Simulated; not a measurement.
Computed results, one entry a study.

```
! title: VH2 (Fm-3m): the cell at rest
! method: DFT PBEsol, scalar-relativistic, plane waves, PAW; PAW set soft_1
! program: unnamed code
! settings of one run: cutoff 420 eV, 20×20×20 k-mesh, Methfessel-Paxton occupations, smearing width 0.2 eV, PAW set soft 1
! cost: 4 runs, 8.7 s in all on 4 threads of Arm Neoverse V1, shared host (the runs of this entry)
! notes: This run has no spin polarisation, although V can carry a moment. The runs are without spin polarisation, although the cell has an odd electron count. The PAW files were made for PBE and serve the other functionals too.
! space group after relaxation (within 0.01 Å): Fm-3m
! lattice constant a: 4.164 Å
! lattice constant b: 4.164 Å
! lattice constant c: 4.164 Å
! volume per atom: 6.02 Å³
CELL_PARAMETERS angstrom
0.00000 2.08205 2.08205
2.08205 0.00000 2.08205
2.08205 2.08205 0.00000
ATOMIC_POSITIONS crystal
V 0.00000 0.00000 0.00000
H 0.25000 0.25000 0.25000
H 0.75000 0.75000 0.75000
```

[Logs are printed without paths, hosts, clocks, repeated set-up lines and the standing remarks that a program may print on its own settings, such as how far it seeks lower states.]

[Hosts, paths, dates, database ids (printed as entryN), source tags and the programs' standing remarks are cut or masked in the printed files.]
